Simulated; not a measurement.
# From LDA to G0W0: BiSI (Pnma), part 2 of 2

Aim: the quasiparticle gap of BiSI (Pnma), starting from LDA.

LDA, then G0W0 on it, plane waves, PAW. Known limits of the many-body steps: finite bands, screening cutoff and k mesh; no spin-orbit coupling in G0W0.

So far. Step 2 (The LDA band structure): Over mesh and path the gap is 1.620 eV, from k = (0.000, 0.000, 0.400) to k = (0.300, 0.000, 0.500). The least direct gap found is 1.675 eV, at k = (0.000, 0.000, 0.400). On the 4×6×2 mesh alone the same run gives 1.658 eV, so that mesh misses an edge of LDA: 1.658 − 1.620 = +0.038 eV.

The database entry behind the starting cell differs from later determinations by our own check (about 0.6 % short), so it need not match the best structure at ambient conditions.

## 3. The quasiparticle correction

G0W0 replaces the xc potential by a self-energy built once from the orbitals of the start. Levels are corrected in the window of bands that the input names, at points of the mesh.

This step: G0W0 on LDA, plane waves, PAW.

input.yaml reads:

```yaml
crystal:
  lattice:
    - [8.46, 0.0, 0.0]
    - [0.0, 4.14, 0.0]
    - [0.0, 0.0, 10.15]
  atoms:
    - { symbol: Bi, position: [0.1320060228, 0.25, 0.874917619] }
    - { symbol: Bi, position: [0.8679939772, 0.75, 0.125082381] }
    - { symbol: Bi, position: [0.6320060228, 0.25, 0.625082381] }
    - { symbol: Bi, position: [0.3679939772, 0.75, 0.374917619] }
    - { symbol: S, position: [0.8388815485, 0.25, 0.9515667505] }
    - { symbol: S, position: [0.1611184515, 0.75, 0.0484332495] }
    - { symbol: S, position: [0.3388815485, 0.25, 0.5484332495] }
    - { symbol: S, position: [0.6611184515, 0.75, 0.4515667505] }
    - { symbol: I, position: [0.5138404912, 0.25, 0.1697353841] }
    - { symbol: I, position: [0.4861595088, 0.75, 0.8302646159] }
    - { symbol: I, position: [1.0138404912, 0.25, 0.3302646159] }
    - { symbol: I, position: [-0.0138404912, 0.75, 0.6697353841] }
kpoints:
  mp_grid: { grid: [2, 4, 2] }
hamiltonian:
  xc: lda
  pseudopotentials: { kind: paw, source: dft }
scf:
  occupations: { method: fixed }
gw:
  n_empty_bands: 1482
  ecut_chi: 150.0
  qp_bands: [v4, c4]
  qp_kpoints: band_edges
  screening: { model: contour_deformation }
```

On the command line:

```sh
$ dft run input.yaml --threads 16 --pin off --max-ram 82944MiB --backend cuda --events-out ev --progress --plain --runs-dir out --devices 1 --max-vram 78GiB
```

Numbers of over 12 decimals in the logs are rounded to 6 here.

Log:

```text
GPUs: using 1 of 1 available (devices: 1).
[...]
Crystal: 12 atoms, lattice volume = 355.498 Å³
Basis set: ecut = 520 eV, 9589 PW (Γ)
Bands: 111, of which v1, the nominal top of the filled ones, is band 92 counted from 1 (91 counted from 0)
Symmetry: 8 space group operations
[...]
k-points: 12 of 16
[...]
SCF iter   1: F=—  HF=-95960.611358 eV  |F-HF|=—  |Δ(HF+E_count)|=         —  Δρ=4.17e-2  dr2=1.72e1  ethr=3.10e-3  ⟨swp⟩=5.1  Hψ=4130  notcnv=0  defer=191
[...]
SCF iter   9: F=-95956.309285 eV  HF=-95956.309285 eV  |F-HF|=8.15e-10  |Δ(HF+E_count)|=   1.43e-8  Δρ=1.91e-6  dr2=1.36e-8  ethr=5.43e-11  ⟨swp⟩=13.4  Hψ=6400  notcnv=0
SCF 1 converged in 9 iterations: F = -95956.309285 eV  dr2 = 1.36e-8
[...]
NSCF: frozen V_eff on 12 k-points
[...]
SCF converged after 9 iterations
[...]
3    96     10.5060   -10.3113    -3.7673   -14.4000  0.7631    10.8292    10.8274  root
     4    89      7.0624   -17.3028     1.8941   -14.9280  0.7313     6.5759     6.5818  root
     4    90      7.0624   -17.3028     1.8941   -14.9280  0.7313     6.5759     6.5818  root
     4    91      7.1438   -17.1691     1.7720   -14.9131  0.7360     6.6539     6.6598  root
     4    92      7.1438   -17.1691     1.7720   -14.9131  0.7360     6.6539     6.6598  root
     4    93     10.1211    -9.8577    -3.5872   -13.7329  0.7666    10.4104    10.4092  root
     4    94     10.1211    -9.8577    -3.5872   -13.7329  0.7666    10.4104    10.4092  root
     4    95     10.9982    -9.8168    -4.0281   -14.2161  0.7584    11.3721    11.3694  root
     4    96     10.9982    -9.8168    -4.0281   -14.2161  0.7584    11.3721    11.3694  root
     5    89      7.1741   -17.6005     1.8528   -15.3069  0.7315     6.7290     6.7333  root
     5    90      7.1741   -17.6005     1.8528   -15.3069  0.7315     6.7290     6.7333  root
     5    91      7.6905   -17.5179     1.4664   -15.6002  0.7459     7.2351     7.2392  root
     5    92      7.6905   -17.5179     1.4664   -15.6002  0.7459     7.2351     7.2392  root
     5    93     10.0295    -9.3715    -3.5738   -13.2306  0.7686    10.3160    10.3148  root
     5    94     10.0295    -9.3715    -3.5738   -13.2306  0.7686    10.3160    10.3148  root
     5    95     10.2832    -9.5667    -3.7794   -13.6783  0.7738    10.6172    10.6155  root
     5    96     10.2832    -9.5667    -3.7794   -13.6783  0.7738    10.6172    10.6155  root
     6    89      7.4796   -17.6425     1.7300   -15.4642  0.7361     7.0271     7.0313  root
     6    90      7.4796   -17.6425     1.7300   -15.4642  0.7361     7.0271     7.0313  root
     6    91      7.7413   -17.6579     1.7646   -15.4105  0.7377     7.2535     7.2585  root
     6    92      7.7413   -17.6579     1.7646   -15.4105  0.7377     7.2535     7.2585  root
     6    93      9.9612    -9.7435    -3.7369   -13.8220  0.7706    10.3046    10.3028  root
     6    94      9.9612    -9.7435    -3.7369   -13.8220  0.7706    10.3046    10.3028  root
     6    95     10.1592   -10.4808    -3.6063   -14.3866  0.7675    10.4602    10.4587  root
     6    96     10.1592   -10.4808    -3.6063   -14.3866  0.7675    10.4602    10.4587  root
     7    89      7.5835   -17.5334     1.7507   -15.3274  0.7359     7.1237     7.1282  root
     7    90      7.5835   -17.5334     1.7507   -15.3274  0.7359     7.1237     7.1282  root
     7    91      7.6378   -17.4194     1.4994   -15.4644  0.7443     7.1779     7.1822  root
     7    92      7.6378   -17.4194     1.4994   -15.4644  0.7443     7.1779     7.1822  root
     7    93      9.4998    -9.9482    -3.5763   -13.8553  0.7785     9.8321     9.8306  root
     7    94      9.4998    -9.9482    -3.5763   -13.8553  0.7785     9.8321     9.8306  root
     7    95     10.2511    -9.6240    -3.7200   -13.6432  0.7682    10.5518    10.5504  root
     7    96     10.2511    -9.6240    -3.7200   -13.6432  0.7682    10.5518    10.5504  root
     8    89      7.3462   -17.1550     1.4813   -15.2568  0.7418     6.9256     6.9293  root
     8    90      7.3462   -17.1550     1.4813   -15.2568  0.7418     6.9256     6.9293  root
     8    91      7.4720   -17.5111     1.7636   -15.2420  0.7386     6.9606     6.9666  root
     8    92      7.4720   -17.5111     1.7636   -15.2420  0.7386     6.9606     6.9666  root
     8    93      9.7996   -10.1042    -3.5215   -13.9276  0.7735    10.1027    10.1015  root
     8    94      9.7996   -10.1042    -3.5215   -13.9276  0.7735    10.1027    10.1015  root
     8    95     10.4672    -9.8478    -3.7834   -13.9815  0.7665    10.8196    10.8175  root
[...]
9    93     10.1702   -10.1863    -3.6556   -14.1533  0.7677    10.4832    10.4817  root
     9    94     10.1702   -10.1863    -3.6556   -14.1533  0.7677    10.4832    10.4817  root
     9    95     10.9751   -10.5060    -3.8916   -14.7387  0.7548    11.3187    11.3162  root
     9    96     10.9751   -10.5060    -3.8916   -14.7387  0.7548    11.3187    11.3162  root
    11    89      7.3553   -17.3470     1.7030   -15.1571  0.7390     6.8629     6.8684  root
    11    90      7.3553   -17.3470     1.7030   -15.1571  0.7390     6.8629     6.8684  root
    11    91      7.3553   -17.3470     1.7030   -15.1571  0.7390     6.8629     6.8684  root
    11    92      7.3553   -17.3470     1.7030   -15.1571  0.7390     6.8629     6.8684  root
    11    93     10.4751    -9.8294    -3.7501   -13.9111  0.7650    10.8085    10.8066  root
    11    94     10.4751    -9.8294    -3.7501   -13.9111  0.7650    10.8085    10.8066  root
    11    95     10.4751    -9.8294    -3.7501   -13.9111  0.7650    10.8085    10.8066  root
    11    96     10.4751    -9.8294    -3.7501   -13.9111  0.7650    10.8085    10.8066  root
```

Wall time 2.2 min (1 × NVIDIA GB200 (shared by 2 runs) with 16 threads of Arm Neoverse V2, shared host); peak memory 8.6 GiB; 5.7 min of CPU time.

Numbers from this step:

```yaml
bands_summed: 1574
rpa_eps_infinity_on_this_mesh_eigenvalues: 8.140, 10.65, 13.03
plane_waves_in_the_screening_matrix: 1477
q_points_in_the_mesh: 16
g0w0_gap_over_the_corrected_points: 2.493 eV
k_of_the_valence_top: 0, 0, -0.5
k_of_the_conduction_bottom: -0.5, 0, -0.5
starting_gap_on_the_mesh: 1.709 eV
z_at_the_valence_top: 0.7425
z_at_the_conduction_bottom: 0.7785
least_direct_g0w0_gap_over_the_corrected_points: 2.515 eV
```

Over 11 of 12 irreducible mesh points the G0W0 gap is 2.493 eV, from k = (0.000, 0.000, -0.500) to k = (-0.500, 0.000, -0.500). The LDA gap of this run on the mesh is 1.709 eV. The two states that bound the G0W0 gap lie that far apart at the start, so the correction of the gap is 2.493 − 1.709 = +0.784 eV. The start of this run differs from the step before in mesh (4×6×2 and 2×4×2), files (soft_2 PAW and hard PAW) and plane-wave cutoff (420 eV and 520 eV).

Labels follow the order of the start: v1 is the top filled band, c1 the lowest empty one; levels that stay degenerate share a row, the window can cut a multiplet, doubted levels are not marked in this list, bands outside the window were not corrected, and the list may be a part of the corrected levels. The levels before and after the correction (eV, zero at the valence-band top of each column):

|  | conduction bottom | valence top |
| --- | --- | --- |
| Kohn-Sham | 1.71 | 0.00 |
| G0W0 | 2.49 | 0.00 |

|  | level | occupation | energy (eV) |
| --- | --- | --- | --- |
| Kohn-Sham | (0 0 -0.5) v3 | 2 | -0.458 |
| Kohn-Sham | (0 0 -0.5) v2-v1 | 2 | 0.000 |
| Kohn-Sham | (0 0 -0.5) c1-c2 | 0 | 1.774 |
| Kohn-Sham | (0 0 -0.5) c3 | 0 | 2.397 |
| Kohn-Sham | (-0.5 0 -0.5) v3 | 2 | -0.208 |
| Kohn-Sham | (-0.5 0 -0.5) v2-v1 | 2 | -0.153 |
| Kohn-Sham | (-0.5 0 -0.5) c1-c2 | 0 | 1.709 |
| Kohn-Sham | (-0.5 0 -0.5) c3 | 0 | 2.460 |
| G0W0 | (0 0 -0.5) v3 | 2 | -0.509 |
| G0W0 | (0 0 -0.5) v2-v1 | 2 | 0.000 |
| G0W0 | (0 0 -0.5) c1-c2 | 0 | 2.515 |
| G0W0 | (0 0 -0.5) c3 | 0 | 3.185 |
| G0W0 | (-0.5 0 -0.5) v3 | 2 | -0.209 |
| G0W0 | (-0.5 0 -0.5) v2-v1 | 2 | -0.155 |
| G0W0 | (-0.5 0 -0.5) c1-c2 | 0 | 2.493 |
| G0W0 | (-0.5 0 -0.5) c3 | 0 | 3.213 |

The parts of the quasiparticle energy for the two states that bound the G0W0 gap, in eV on the run's own scale (QP = start + Σx + Σc − Vxc, with Σc at the quasiparticle energy):

| edge | k | band | start | Σx | Σc | Vxc | Z | QP |
| --- | --- | --- | --- | --- | --- | --- | --- | --- |
| valence top | (0.000, 0.000, -0.500) | 91 | 7.791 | −17.516 | 1.528 | −15.534 | 0.743 | 7.337 |
| conduction bottom | (-0.500, 0.000, -0.500) | 93 | 9.500 | −9.948 | −3.576 | −13.855 | 0.778 | 9.831 |

## 4. Side by side

Each gap is the least one over the points named; times are wall times on shared hosts, not benchmarks. A G0W0 time includes the run's own self-consistent start. Rows marked * are further runs, not shown as steps, whose inputs differ from the G0W0 step on the same start in the columns given; solver thresholds can differ too.

| level | mesh | files, cutoff | bands summed, screening | points | gap (eV) | valence top | conduction bottom | least direct gap (eV) | time |
| --- | --- | --- | --- | --- | --- | --- | --- | --- | --- |
| LDA | 4×6×2 | soft_2 PAW, 420 eV | - | mesh and path | 1.620 | (0.000, 0.000, 0.400) | (0.300, 0.000, 0.500) | 1.675 | 2.7 s |
| G0W0@LDA* | 2×4×2 | hard PAW, 520 eV | 781, 90 eV | 11 of 12 irreducible mesh points | 2.456 | (0.000, 0.000, -0.500) | (-0.500, 0.000, -0.500) | 2.473 | 37 s |
| G0W0@LDA | 2×4×2 | hard PAW, 520 eV | 1574, 150 eV | 11 of 12 irreducible mesh points | 2.493 | (0.000, 0.000, -0.500) | (-0.500, 0.000, -0.500) | 2.515 | 2.2 min |

## 5. Summary of results

```
LDA gap over mesh and path                         : 1.620 eV, from k = (0.000, 0.000, 0.400) to k = (0.300, 0.000, 0.500)
G0W0@LDA gap over 11 of 12 irreducible mesh points : 2.493 eV, from k = (0.000, 0.000, -0.500) to k = (-0.500, 0.000, -0.500)
GW settings                                        : 2×4×2 mesh, 1482 empty bands, screening to 150 eV, hard PAW files
known limits                                       : finite bands, screening cutoff and k mesh; no spin-orbit coupling in G0W0
```

Over 11 of 12 irreducible mesh points the G0W0 gap is 2.493 eV, from k = (0.000, 0.000, -0.500) to k = (-0.500, 0.000, -0.500). The LDA gap of this run on the mesh is 1.709 eV. The two states that bound the G0W0 gap lie that far apart at the start, so the correction of the gap is 2.493 − 1.709 = +0.784 eV. The valence state moves by 7.337 − 7.791 = −0.454 eV and the conduction state by 9.831 − 9.500 = +0.331 eV, on the run's own scale; with 781 bands the edge states move by −0.224 and +0.524 eV, so the split between the edges depends on the bands and cutoff. Over mesh and path, LDA puts the valence top at k = (0.000, 0.000, 0.400) and conduction bottom at k = (0.300, 0.000, 0.500), where no G0W0 correction was computed. The G0W0 gap over the whole zone is therefore not known from this run; at its settings it can only be equal to or under the 2.493 eV found, and no correction is carried over from another point. For the start itself the gap is 1.620 eV over mesh and path and 1.709 eV on the mesh of the G0W0 run, in runs that differ in mesh (4×6×2 and 2×4×2), files (soft_2 PAW and hard PAW) and plane-wave cutoff (420 eV and 520 eV). From 781 bands and 90 eV to 1574 bands and 150 eV the gap moves by 2.493 − 2.456 = +0.037 eV; bands and screening cutoff rise together, so their parts are not told apart. Two runs can't test a law of convergence, so the limit is not known. The G0W0 runs are scalar-relativistic; no run with spin-orbit coupling is shown, so its effect in this cell, which holds Bi and I, is not known. No pair of G0W0 runs that differ in the mesh alone is shown (2×4×2 is a supercell whose nearest images lie 17 Å apart), so the error from the mesh is not known here. G0W0 is shown with one set of atomic data (hard PAW), so the error from the files is not known here. Failed or unusable runs on LDA in this series, left out of the table: G0W0@LDA (2×4×2 mesh, hard PAW files, 520 eV, 3001 empty bands) reached its time limit after 40 min.

[Paths, hosts, dates, memory and timing lines, banners, echoed tables and standing remarks are left out of the program output.]

[Logs are printed without paths, hosts, clocks, repeated set-up lines and the standing remarks that a program may print on its own settings, such as how far it seeks lower states.]

[Runs of the session that timed out or met a known fault of the program may be left out.]

[Cells called generated may have been cut or substituted from an entry of the Crystallography Open Database or the Materials Project.]

[Hosts, paths, dates, database ids (printed as entryN), source tags and the programs' standing remarks are cut or masked in the printed files.]

[Where an RPA ε∞ is given, it is that of the G0W0 mesh and is not shown converged in it. Names of k-points follow the symmetry that the program found, which can be lower than the space group named. Band edges on a path are those of the sampled points; other points can move an edge, and change direct to indirect where valleys lie close.]

[Hybrid gaps are those of their k-mesh and are not shown converged in it.]
